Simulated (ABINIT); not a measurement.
# Ga2O3 (C2/m): changed settings of a GW run in ABINIT, part 2 of 3

A base run on Ga2O3 (C2/m), then changed inputs.

ABINIT 10.8.3; LDA and many-body steps on it, plane waves. Known limits of the many-body steps: not at the basis limit; no spin-orbit coupling; coarse k mesh.

So far. Step 2 (Screening, 4×4×2 mesh, 109 bands, screening to 87.1 eV): Local fields lower ε∞ by 3 %. On a Γ-centred mesh this coarse the value itself is usually too large, while a short band sum pulls it down. Step 3 (Base): The gap on the mesh goes from 2.35 eV to 4.46 eV, a correction of +2.11 eV.

## 6. Smaller part of the screening matrix

Level of this step: G0W0 on LDA, plane waves, norm-conserving pseudopotentials (ABINIT).

The input, run.abi:

```
acell 3*1.0 Angstrom
rprim 
  6.107000000000 -1.518550000000 0.000000000000
  6.107000000000 1.518550000000 0.000000000000
  -1.385988895900 0.000000000000 5.630008738000
ntypat 2
znucl 31 8
natom 10
typat 1 1 1 1 2 2 2 2 2 2
xred 
  0.090500000000 0.090500000000 0.794600000000
  0.909500000000 0.909500000000 0.205400000000
  0.658660000000 0.658660000000 0.314020000000
  0.341340000000 0.341340000000 0.685980000000
  0.164500000000 0.164500000000 0.109800000000
  0.835500000000 0.835500000000 0.890200000000
  0.173300000000 0.173300000000 0.563200000000
  0.826700000000 0.826700000000 0.436800000000
  0.495900000000 0.495900000000 0.256600000000
  0.504100000000 0.504100000000 0.743400000000
pp_dirpath "pseudos"
pseudos "Ga.upf, O.upf"
ecut 45
ngkpt 4 4 2
nshiftk 1
shiftk 0 0 0
kptopt 1
chksymbreak 0
istwfk *1
occopt 1
irdwfk 1
optdriver 4
nband 109
gwcalctyp 0
ecutsigx 45
symsigma 1
nkptgw 2
kptgw 
  0.5000000000 0.5000000000 0.5000000000
  0.0000000000 0.0000000000 0.0000000000
bdgw 
  59 62
  59 62
ecuteps 0.8
irdscr 1
ppmodel 1
indata_prefix "in"
outdata_prefix "out"
tmpdata_prefix "tmp"
```

Run with:

```bash
> OMP_NUM_THREADS=1 mpirun -n 16 abinit run.abi > log
```

Log:

```text
.Version 10.8.3 of ABINIT. v10.8.2 released Aug 2026.

 Symmetries : space group C2/m (# 12); Bravais mC (1-face-center monocl.)
[... echo of the input left out ...]
== DATASET  1 ==================================================================
-   mpi_nproc: 16, omp_nthreads: 1 (-1 if OMP is not activated)

--- !DatasetInfo
iteration_state: {dtset: 1, }
dimensions: {natom: 10, nkpt: 14, mband: 109, nsppol: 1, nspinor: 1, nspden: 1, mpw: 10196, }
cutoff_energies: {ecut:  45.0, pawecutdg:  -1.0, }
electrons: {nelect:   1.20000000E+02, charge:   0.00000000E+00, occopt:   1.00000000E+00, tsmear:   1.00000000E-02, }

 SIGMA: Calculation of the GW corrections

 Based on a program developped by R.W. Godby, V. Olevano, G. Onida, and L. Reining.
 Incorporated in ABINIT by V. Olevano, G.-M. Rignanese, and M. Torrent.
.Using double precision arithmetic ; gwpc =  8

[... cell and pseudopotentials left out ...]
--------------------------------------------------------------------------------

 ==== K-mesh for the wavefunctions ====
 Number of points in the irreducible wedge :    14
[... list of points left out ...]
 Together with  4 symmetry operations and time-reversal symmetry
 yields    32 points in the full Brillouin Zone.

 ==== Q-mesh for screening function ====
 Number of points in the irreducible wedge :    14
[... list of points left out ...]
 Together with  4 symmetry operations and time-reversal symmetry
 yields    32 points in the full Brillouin Zone.

 vcoul_init : cutoff-mode = AUXILIARY_FUNCTION
 q-points for optical limit:   1
     1)      0.000010    0.000020    0.000030
 setmesh: FFT mesh size selected  =    72x   72x   72
          total number of points  =       373248

 Number of electrons calculated from density =  120.0000; Expected =  120.0000
[...]
number of omega for Sigma on real axis              0
 max omega for Sigma on real axis  [eV]           0.00
 zcut for avoiding poles [eV]                     0.10

 EPSILON^-1 parameters (SCR file):
 dimension of the eps^-1 matrix on file            193
 dimension of the eps^-1 matrix used                25
 number of plane-waves for wavefunctions         10161
 number of bands                                   109
 number of q-points in IBZ                          14
 number of frequencies                               2
 number of real frequencies                          1
 number of imag frequencies                          1

 matrix elements of self-energy operator (all in [eV])

 Perturbative Calculation

--- !SelfEnergy_ee
iteration_state: {dtset: 1, }
kpoint     : [   0.500,    0.500,    0.500, ]
spin       : 1
KS_gap     :    5.093
QP_gap     :    8.837
Delta_QP_KS:    3.744
data: !SigmaeeData |
     Band     E0 <VxcDFT>   SigX SigC(E0)      Z dSigC/dE  Sig(E)    E-E0       E
       59   4.150 -20.339 -26.371   3.877   0.845  -0.184 -22.159  -1.820   2.330
       60   4.755 -20.162 -26.340   3.934   0.845  -0.184 -22.057  -1.895   2.859
       61   9.848 -17.306 -12.048  -3.101   0.857  -0.167 -15.457   1.849  11.697
[...]
--- !SelfEnergy_ee
iteration_state: {dtset: 1, }
kpoint     : [   0.000,    0.000,    0.000, ]
spin       : 1
KS_gap     :    2.365
QP_gap     :    5.666
Delta_QP_KS:    3.301
data: !SigmaeeData |
     Band     E0 <VxcDFT>   SigX SigC(E0)      Z dSigC/dE  Sig(E)    E-E0       E
[...]
61   7.101 -15.723 -11.112  -2.959   0.863  -0.159 -14.298   1.425   8.526
       62  10.307 -16.357 -10.605  -3.318   0.857  -0.167 -14.270   2.087  12.393

== END DATASET(S) ==============================================================
================================================================================

 -outvars: echo values of variables after computation  --------
           etotal      0.0000000000E+00
            nband         109
             nkpt          14
          spgroup          12
 [... the other variables as echoed above ...]

 Calculation completed.
```

Elapsed: 8.4 s, on 16 MPI ranks of Arm Neoverse V1, shared host; peak memory 8.6 GiB; 2.2 min of CPU time.

Numbers from this step:

```
G0W0 gap on the points computed              : 5.666 eV
starting gap on the mesh                     : 2.346 eV
k of the valence top                         : 0, 0, 0
k of the conduction bottom                   : 0, 0, 0
Z at the valence top                         : 0.845
Z at the conduction bottom                   : 0.863
least direct G0W0 gap on the computed points : 5.666 eV
```

## 7. Exchange cutoff

Changes to run.abi since step 6:

```diff
@@ -34,3 +34,3 @@
 gwcalctyp 0
-ecutsigx 45
+ecutsigx 90
 symsigma 1
@@ -43,3 +43,3 @@
   59 62
-ecuteps 0.8
+ecuteps 3.2
 irdscr 1
```

Log:

```text
.Version 10.8.3 of ABINIT. v10.8.2 released Aug 2026.

 Symmetries : space group C2/m (# 12); Bravais mC (1-face-center monocl.)
[... echo of the input left out ...]
== DATASET  1 ==================================================================
-   mpi_nproc: 16, omp_nthreads: 1 (-1 if OMP is not activated)

--- !DatasetInfo
iteration_state: {dtset: 1, }
dimensions: {natom: 10, nkpt: 14, mband: 109, nsppol: 1, nspinor: 1, nspden: 1, mpw: 10196, }
cutoff_energies: {ecut:  45.0, pawecutdg:  -1.0, }
electrons: {nelect:   1.20000000E+02, charge:   0.00000000E+00, occopt:   1.00000000E+00, tsmear:   1.00000000E-02, }

 SIGMA: Calculation of the GW corrections

 Based on a program developped by R.W. Godby, V. Olevano, G. Onida, and L. Reining.
 Incorporated in ABINIT by V. Olevano, G.-M. Rignanese, and M. Torrent.
.Using double precision arithmetic ; gwpc =  8

[... cell and pseudopotentials left out ...]
--------------------------------------------------------------------------------

 ==== K-mesh for the wavefunctions ====
 Number of points in the irreducible wedge :    14
[... list of points left out ...]
 Together with  4 symmetry operations and time-reversal symmetry
 yields    32 points in the full Brillouin Zone.

 ==== Q-mesh for screening function ====
 Number of points in the irreducible wedge :    14
[... list of points left out ...]
 Together with  4 symmetry operations and time-reversal symmetry
 yields    32 points in the full Brillouin Zone.

 vcoul_init : cutoff-mode = AUXILIARY_FUNCTION
 q-points for optical limit:   1
     1)      0.000010    0.000020    0.000030
 setmesh: FFT mesh size selected  =    90x   90x   80
          total number of points  =       648000

 Number of electrons calculated from density =  120.0000; Expected =  120.0000
[...]
number of omega for Sigma on real axis              0
 max omega for Sigma on real axis  [eV]           0.00
 zcut for avoiding poles [eV]                     0.10

 EPSILON^-1 parameters (SCR file):
 dimension of the eps^-1 matrix on file            193
 dimension of the eps^-1 matrix used               193
 number of plane-waves for wavefunctions         10161
 number of bands                                   109
 number of q-points in IBZ                          14
 number of frequencies                               2
 number of real frequencies                          1
 number of imag frequencies                          1

 matrix elements of self-energy operator (all in [eV])

 Perturbative Calculation

--- !SelfEnergy_ee
iteration_state: {dtset: 1, }
kpoint     : [   0.500,    0.500,    0.500, ]
spin       : 1
KS_gap     :    5.093
QP_gap     :    7.649
Delta_QP_KS:    2.556
data: !SigmaeeData |
     Band     E0 <VxcDFT>   SigX SigC(E0)      Z dSigC/dE  Sig(E)    E-E0       E
       59   4.150 -20.339 -26.382   5.321   0.789  -0.268 -20.908  -0.569   3.581
       60   4.755 -20.162 -26.345   5.485   0.787  -0.270 -20.712  -0.550   4.205
       61   9.848 -17.306 -12.055  -2.834   0.830  -0.205 -15.300   2.006  11.854
[...]
--- !SelfEnergy_ee
iteration_state: {dtset: 1, }
kpoint     : [   0.000,    0.000,    0.000, ]
spin       : 1
KS_gap     :    2.365
QP_gap     :    4.493
Delta_QP_KS:    2.128
data: !SigmaeeData |
     Band     E0 <VxcDFT>   SigX SigC(E0)      Z dSigC/dE  Sig(E)    E-E0       E
[...]
61   7.101 -15.723 -11.116  -2.750   0.842  -0.188 -14.159   1.564   8.665
       62  10.307 -16.357 -10.614  -3.192   0.833  -0.200 -14.232   2.125  12.432

== END DATASET(S) ==============================================================
================================================================================

 -outvars: echo values of variables after computation  --------
           etotal      0.0000000000E+00
            nband         109
             nkpt          14
          spgroup          12
 [... the other variables as echoed above ...]

 Calculation completed.
```

Elapsed: 14 s, on 16 MPI ranks; peak memory 14 GiB; 3.6 min of CPU time.

Numbers from this step:

- G0W0 gap on the points computed: 4.460 eV
- starting gap on the mesh: 2.346 eV
- k of the valence top: 0.5, 0.5, 0.5
- k of the conduction bottom: 0, 0, 0
- Z at the valence top: 0.787
- Z at the conduction bottom: 0.842
- least direct G0W0 gap on the computed points: 4.493 eV

## 8. Broadening of the poles

Changes to run.abi since step 7:

```diff
@@ -34,3 +34,3 @@
 gwcalctyp 0
-ecutsigx 90
+ecutsigx 45
 symsigma 1
@@ -46,2 +46,3 @@
 ppmodel 1
+zcut 0.5 eV
 indata_prefix "in"
```

Log:

```text
.Version 10.8.3 of ABINIT. v10.8.2 released Aug 2026.

 Symmetries : space group C2/m (# 12); Bravais mC (1-face-center monocl.)
[... echo of the input left out ...]
== DATASET  1 ==================================================================
-   mpi_nproc: 16, omp_nthreads: 1 (-1 if OMP is not activated)

--- !DatasetInfo
iteration_state: {dtset: 1, }
dimensions: {natom: 10, nkpt: 14, mband: 109, nsppol: 1, nspinor: 1, nspden: 1, mpw: 10196, }
cutoff_energies: {ecut:  45.0, pawecutdg:  -1.0, }
[...]
Band     E0 <VxcDFT>   SigX SigC(E0)      Z dSigC/dE  Sig(E)    E-E0       E
[...]
61   7.101 -15.723 -11.112  -2.750   0.842  -0.188 -14.155   1.567   8.668
       62  10.307 -16.357 -10.605  -3.192   0.833  -0.201 -14.224   2.133  12.440

== END DATASET(S) ==============================================================
================================================================================

 -outvars: echo values of variables after computation  --------
           etotal      0.0000000000E+00
            nband         109
             nkpt          14
          spgroup          12
 [... the other variables as echoed above ...]

 Calculation completed.
```

Run time: 10 s. Hardware: 16 MPI ranks; peak memory 9.1 GiB.

Numbers from this step:

```
G0W0 gap on the points computed              : 4.459 eV
starting gap on the mesh                     : 2.346 eV
k of the valence top                         : 0.5, 0.5, 0.5
k of the conduction bottom                   : 0, 0, 0
least direct G0W0 gap on the computed points : 4.488 eV
```

Against G0W0 in ABINIT (4×4×2 mesh, 109 bands, screening to 87.1 eV, Godby-Needs plasmon pole), the gap moves by +0.000 eV.

## 9. Screening cutoff above the file's

Changes to run.abi since step 8:

```diff
@@ -43,6 +43,5 @@
   59 62
-ecuteps 3.2
+ecuteps 12.8
 irdscr 1
 ppmodel 1
-zcut 0.5 eV
 indata_prefix "in"
```

Log:

```text
.Version 10.8.3 of ABINIT. v10.8.2 released Aug 2026.

 Symmetries : space group C2/m (# 12); Bravais mC (1-face-center monocl.)
[... echo of the input left out ...]
== DATASET  1 ==================================================================
-   mpi_nproc: 16, omp_nthreads: 1 (-1 if OMP is not activated)

--- !DatasetInfo
iteration_state: {dtset: 1, }
dimensions: {natom: 10, nkpt: 14, mband: 109, nsppol: 1, nspinor: 1, nspden: 1, mpw: 10196, }
cutoff_energies: {ecut:  45.0, pawecutdg:  -1.0, }
electrons: {nelect:   1.20000000E+02, charge:   0.00000000E+00, occopt:   1.00000000E+00, tsmear:   1.00000000E-02, }

 SIGMA: Calculation of the GW corrections

 Based on a program developped by R.W. Godby, V. Olevano, G. Onida, and L. Reining.
 Incorporated in ABINIT by V. Olevano, G.-M. Rignanese, and M. Torrent.
.Using double precision arithmetic ; gwpc =  8

[... cell and pseudopotentials left out ...]
--------------------------------------------------------------------------------

 ==== K-mesh for the wavefunctions ====
 Number of points in the irreducible wedge :    14
[... list of points left out ...]
 Together with  4 symmetry operations and time-reversal symmetry
 yields    32 points in the full Brillouin Zone.

 ==== Q-mesh for screening function ====
 Number of points in the irreducible wedge :    14
[... list of points left out ...]
 Together with  4 symmetry operations and time-reversal symmetry
 yields    32 points in the full Brillouin Zone.

 vcoul_init : cutoff-mode = AUXILIARY_FUNCTION
 q-points for optical limit:   1
     1)      0.000010    0.000020    0.000030
 setmesh: FFT mesh size selected  =    72x   72x   72
          total number of points  =       373248

 Number of electrons calculated from density =  120.0000; Expected =  120.0000
[...]
number of omega for Sigma on real axis              0
 max omega for Sigma on real axis  [eV]           0.00
 zcut for avoiding poles [eV]                     0.10

 EPSILON^-1 parameters (SCR file):
 dimension of the eps^-1 matrix on file            193
 dimension of the eps^-1 matrix used               193
 number of plane-waves for wavefunctions         10161
 number of bands                                   109
 number of q-points in IBZ                          14
 number of frequencies                               2
 number of real frequencies                          1
 number of imag frequencies                          1

 matrix elements of self-energy operator (all in [eV])

 Perturbative Calculation

--- !SelfEnergy_ee
iteration_state: {dtset: 1, }
kpoint     : [   0.500,    0.500,    0.500, ]
spin       : 1
KS_gap     :    5.093
QP_gap     :    7.651
Delta_QP_KS:    2.557
data: !SigmaeeData |
     Band     E0 <VxcDFT>   SigX SigC(E0)      Z dSigC/dE  Sig(E)    E-E0       E
       59   4.150 -20.339 -26.371   5.321   0.789  -0.268 -20.900  -0.561   3.590
       60   4.755 -20.162 -26.340   5.485   0.787  -0.270 -20.708  -0.546   4.209
       61   9.848 -17.306 -12.048  -2.834   0.830  -0.205 -15.294   2.012  11.860
[...]
--- !SelfEnergy_ee
iteration_state: {dtset: 1, }
kpoint     : [   0.000,    0.000,    0.000, ]
spin       : 1
KS_gap     :    2.365
QP_gap     :    4.488
Delta_QP_KS:    2.123
data: !SigmaeeData |
     Band     E0 <VxcDFT>   SigX SigC(E0)      Z dSigC/dE  Sig(E)    E-E0       E
[...]
61   7.101 -15.723 -11.112  -2.750   0.842  -0.188 -14.155   1.567   8.668
       62  10.307 -16.357 -10.605  -3.192   0.833  -0.200 -14.224   2.133  12.440

== END DATASET(S) ==============================================================
================================================================================

 -outvars: echo values of variables after computation  --------
           etotal      0.0000000000E+00
            nband         109
             nkpt          14
          spgroup          12
 [... the other variables as echoed above ...]

 Calculation completed.
```

Elapsed: 10 s, on 16 MPI ranks; peak memory 9.1 GiB.

The run ended normally, though the input holds a fault or crude settings.

The fault put into this input: screening cutoff above the file's. It printed a gap of 4.46 eV, the value of the sound run: the program fell back on what its files hold, so an unchanged gap is no proof of convergence.

[end of part 2 of 3]

[Paths, hosts, dates, memory and timing lines, banners, echoed tables and standing remarks are left out of the program output.]

[Logs are printed without paths, hosts, clocks, repeated set-up lines and the standing remarks that a program may print on its own settings, such as how far it seeks lower states.]

[Runs of the session that timed out or met a known fault of the program may be left out.]

[Hosts, paths, dates, database ids (printed as entryN), source tags and the programs' standing remarks are cut or masked in the printed files.]

[G0W0 gaps are taken among the corrected bands and points alone; a level outside them can change the order at an edge.]

[Where the unnamed code stands beside ABINIT at settings called matched, ABINIT's density can come from a denser mesh and the files from another edition; pairs whose starting gaps differed by over 0.03 eV were left out, so agreement reads better than it is.]
